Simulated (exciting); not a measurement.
**SiO2 (Quartz): the Si K edge from the Bethe–Salpeter equation**

How far do the exchange and direct terms reshape the Si K edge of SiO2 (Quartz)?

Program: exciting sodium. Level of theory: X-ray absorption, core-level Bethe-Salpeter equation, exchange and statically screened direct term, Tamm-Dancoff, all-electron LAPW+lo LDA. Results are calculated unless marked as measured.

## 1. Starting point

It takes space group P3_121 (No. 152, trigonal). Conventional cell: a = 4.916 Å, b = 4.916 Å, c = 5.409 Å, α = 90.00°, β = 90.00°, γ = 120.00°. Nearest to Si lie 4 O at 1.61 Å. O has 2 Si at 1.61 Å nearest. Farther neighbours and most contacts between anions are not listed.

As a file:

```xyz
9
Lattice="4.9158 0.0000 0.0000 -2.4579 4.2572 0.0000 0.0000 0.0000 5.4091" Properties=species:S:1:pos:R:3 pbc="T T T"
Si    1.1545    1.9996    0.0000
Si   -1.3034    2.2576    3.6061
Si    2.6068    0.0000    1.8030
O     3.5384    1.1409    2.4467
O     2.1585    2.4939    4.2497
O     1.6768    0.6224    0.6437
O    -0.7811    3.6348    2.9624
O     1.0805    3.1163    1.1594
O    -0.2994    1.7633    4.7654
```

Differences between curves are given as r.m.s. difference over r.m.s. height.

## 2. Ground state

The species files are the program's own, with muffin-tin radii set in the input.

Input file input.xml:

```
<input>
  <title>SiO2</title>
  <structure speciespath="." autormt="false" epslat="1.0e-5">
    <crystal>
      <basevect>9.2895156817 0.0000000000 0.0000000000</basevect>
      <basevect>-4.6447578409 8.0449565692 0.0000000000</basevect>
      <basevect>0.0000000000 0.0000000000 10.2217175788</basevect>
    </crystal>
    <species speciesfile="Si.xml" rmt="1.708">
      <atom coord="0.4697000000 0.4697000000 0.0000000000"/>
      <atom coord="0.0000000000 0.5303000000 0.6666666667"/>
      <atom coord="0.5303000000 0.0000000000 0.3333333333"/>
    </species>
    <species speciesfile="O.xml" rmt="1.238">
      <atom coord="0.8538000000 0.2680000000 0.4523333333"/>
      <atom coord="0.7320000000 0.5858000000 0.7856666667"/>
      <atom coord="0.4142000000 0.1462000000 0.1190000000"/>
      <atom coord="0.2680000000 0.8538000000 0.5476666667"/>
      <atom coord="0.5858000000 0.7320000000 0.2143333333"/>
      <atom coord="0.1462000000 0.4142000000 0.8810000000"/>
    </species>
  </structure>
  <groundstate do="fromscratch" xctype="LDA_PW" ngridk="3 3 3" rgkmax="6.5" gmaxvr="14" nempty="8" swidth="0.001" maxscl="100" epsengy="1e-5"/>
</input>
```

The run is started by

```
$ OMP_NUM_THREADS=1 mpirun -n 4 exciting
```

What it wrote:

```text
EXCITING SODIUM started
********************************************************************************
* Ground-state run starting from atomic densities                              *
********************************************************************************
+ Starting initialization                                                      +
 Lattice vectors (cartesian) :
      9.2895156817      0.0000000000      0.0000000000
     -4.6447578409      8.0449565692      0.0000000000
      0.0000000000      0.0000000000     10.2217175788
 Reciprocal lattice vectors (cartesian) :
      0.6763738307      0.3905046132     -0.0000000000
      0.0000000000      0.7810092265      0.0000000000
      0.0000000000     -0.0000000000      0.6146897778
 Unit cell volume                           :     763.9072882326
 Brillouin zone volume                      :       0.3247124583
 Species :    1 (Si)
     parameters loaded from                 :    Si.xml
     name                                   :    silicon
     nuclear charge                         :     -14.00000000
     electronic charge                      :      14.00000000
     atomic mass                            :   51196.73454000
     muffin-tin radius                      :       1.70800000
     # of radial points in muffin-tin       :     300
     atomic positions (lattice) :
       1 :   0.00000000  0.00000000  0.00000000
       2 :   0.53030000  0.06060000  0.66666667
       3 :   0.06060000  0.53030000  0.33333333
 Species :    2 (O)
     parameters loaded from                 :    O.xml
     name                                   :    oxygen
     nuclear charge                         :      -8.00000000
     electronic charge                      :       8.00000000
     atomic mass                            :   29165.12203000
     muffin-tin radius                      :       1.23800000
     # of radial points in muffin-tin       :     250
     atomic positions (lattice) :
       1 :   0.38410000  0.79830000  0.45233333
       2 :   0.26230000  0.11610000  0.78566667
       3 :   0.94450000  0.67650000  0.11900000
       4 :   0.79830000  0.38410000  0.54766667
       5 :   0.11610000  0.26230000  0.21433333
       6 :   0.67650000  0.94450000  0.88100000
 Total number of atoms per unit cell        :       9
 Spin treatment                             :    spin-unpolarised
 Number of Bravais lattice symmetries       :      24
 Number of crystal symmetries               :       6
 k-point grid                               :       3    3    3
 Total number of k-points                   :       9
 k-point set is reduced with crystal symmetries
 R^MT_min * |G+k|_max (rgkmax)              :       6.50000000
 Species with R^MT_min                      :       2 (O)
 Maximum |G+k| for APW functions            :       5.25040388
 Maximum |G| for potential and density      :      14.00000000
 G-vector grid sizes                        :      45    45    48
 Total number of G-vectors                  :   35343
 Maximum angular momentum used for
     APW functions                          :       8
     computing H and O matrix elements      :       8
     potential and density                  :       8
     inner part of muffin-tin               :       2
 Total nuclear charge                       :     -90.00000000
 Total electronic charge                    :      90.00000000
 Total core charge                          :      42.00000000
 Total valence charge                       :      48.00000000
 Number of empty states                     :       8
 Total number of valence states             :      33
 Maximum Hamiltonian size                   :    1914
 Maximum number of plane-waves              :    1878
 Total number of local-orbitals             :      36
 Exchange-correlation type                  :       3
     Perdew-Wang, Phys. Rev. B 45, 13244 (1992)
 Smearing scheme                            :    Gaussian
 Smearing width                             :       0.00100000
 Using multisecant Broyden potential mixing
+ Ending initialization                                                        +
********************************************************************************
* Groundstate module started                                                   *
********************************************************************************
 Output level for this task is set to normal
+ Self-consistent loop started                                                 +
 Density and potential initialised from atomic data
+ SCF iteration number :    1                                                  +
 Total energy                               :     -1331.48171795
 _______________________________________________________________
 Fermi energy                               :         0.07861126
 Kinetic energy                             :      1310.00763002
 Coulomb energy                             :     -2531.37490574
 Exchange energy                            :      -103.40645217
 Correlation energy                         :        -6.70799006
 DOS at Fermi energy (states/Ha/cell)       :         0.00000000
 Electron charges :
     core                                   :        42.00000000
     core leakage                           :         0.05332779
     valence                                :        48.00000000
     interstitial                           :        18.28838497
     charge in muffin-tin spheres :
                  atom     1    Si          :        11.08842071
                  atom     2    Si          :        11.08842071
                  atom     3    Si          :        11.08842071
                  atom     4     O          :         6.40772549
                  atom     5     O          :         6.40772549
                  atom     6     O          :         6.40772549
                  atom     7     O          :         6.40772549
                  atom     8     O          :         6.40772549
                  atom     9     O          :         6.40772549
     total charge in muffin-tins            :        71.71161503
     total charge                           :        90.00000000
 Estimated fundamental gap                  :         0.29468315
        valence-band maximum at    3      0.3333  0.3333  0.0000
     conduction-band minimum at    1      0.0000  0.0000  0.0000
[... further iterations ...]
| Convergence targets achieved. Performing final SCF iteration                 +
 Total energy                               :     -1316.47672030
 _______________________________________________________________
 Fermi energy                               :         0.14956667
 Kinetic energy                             :      1315.90833911
 Coulomb energy                             :     -2523.86045007
 Exchange energy                            :      -101.88276821
 Correlation energy                         :        -6.64184113
 DOS at Fermi energy (states/Ha/cell)       :         0.00000000
 Electron charges :
     core                                   :        42.00000000
     core leakage                           :         0.05066348
     valence                                :        48.00000000
     interstitial                           :        20.27403440
     charge in muffin-tin spheres :
                  atom     1    Si          :        11.29344839
                  atom     2    Si          :        11.29344839
                  atom     3    Si          :        11.29344839
                  atom     4     O          :         5.97427007
                  atom     5     O          :         5.97427007
                  atom     6     O          :         5.97427007
                  atom     7     O          :         5.97427007
                  atom     8     O          :         5.97427007
                  atom     9     O          :         5.97427007
     total charge in muffin-tins            :        69.72596560
     total charge                           :        90.00000000
 Estimated fundamental gap                  :         0.21145962
        valence-band maximum at    4      0.6667  0.6667  0.0000
     conduction-band minimum at    1      0.0000  0.0000  0.0000
+ Self-consistent loop stopped                                                 +
 STATE.OUT is written
********************************************************************************
* Groundstate module stopped                                                   *
********************************************************************************
 Total time spent (seconds)                 :       408.65
| EXCITING SODIUM stopped                                                      =
```

Run time: 6.8 min. Hardware: 4 MPI ranks of Arm Neoverse V2, shared host.

The mesh shows a gap of 5.75 eV. Core levels (Dirac, from the valence top):

| atom | level | energy (eV) |
| --- | --- | --- |
| Si | 1s1/2 | -1770.9 |
| Si | 2s1/2 | -131.2 |
| Si | 2p1/2 | -88.5 |
| Si | 2p3/2 | -87.9 |
| O | 1s1/2 | -499.6 |

## 3. A richer basis for the empty states

Each species file gets more local orbitals, built from u and its energy derivative at 0.15 Ha and u at 0.9 Ha.

input.xml is that of step 2.

Input file SPECIES.xml, added lines:

```
<lo l="L">  <!-- L = 0, 1, 2 -->
  <wf matchingOrder="0" trialEnergy="0.1500" searchE="false"/>
  <wf matchingOrder="1" trialEnergy="0.1500" searchE="false"/>
  <wf matchingOrder="0" trialEnergy="0.9000" searchE="false"/>
</lo>
```

The run is started by

```
$ OMP_NUM_THREADS=1 mpirun -n 4 exciting
```

What it wrote:

```text
EXCITING SODIUM started
********************************************************************************
* Ground-state run starting from atomic densities                              *
********************************************************************************
+ Starting initialization                                                      +
[... lattice and species ...]
 Spin treatment                             :    spin-unpolarised
 Number of Bravais lattice symmetries       :      24
[...]
valence-band maximum at    3      0.3333  0.3333  0.0000
     conduction-band minimum at    1      0.0000  0.0000  0.0000
+ Self-consistent loop stopped                                                 +
 STATE.OUT is written
********************************************************************************
* Groundstate module stopped                                                   *
********************************************************************************
 Total time spent (seconds)                 :       573.26
| EXCITING SODIUM stopped                                                      =
[key lines of the parts left out:]
Total energy                               :     -1316.47976856
Fermi energy                               :         0.14986388
```

The job ended after 9.6 min (4 MPI ranks).

Against the first ground state the total energy moves by -9 meV an atom and the gap by 0.00 eV.

(Continued in part 2 of 2.)

[Banner, clock and machine lines of the logs are left out without a mark of their own.]

[Logs are printed without paths, hosts, clocks, repeated set-up lines and the standing remarks that a program may print on its own settings, such as how far it seeks lower states.]

[Hosts, paths, dates, database ids (printed as entryN), source tags and the programs' standing remarks are cut or masked in the printed files.]
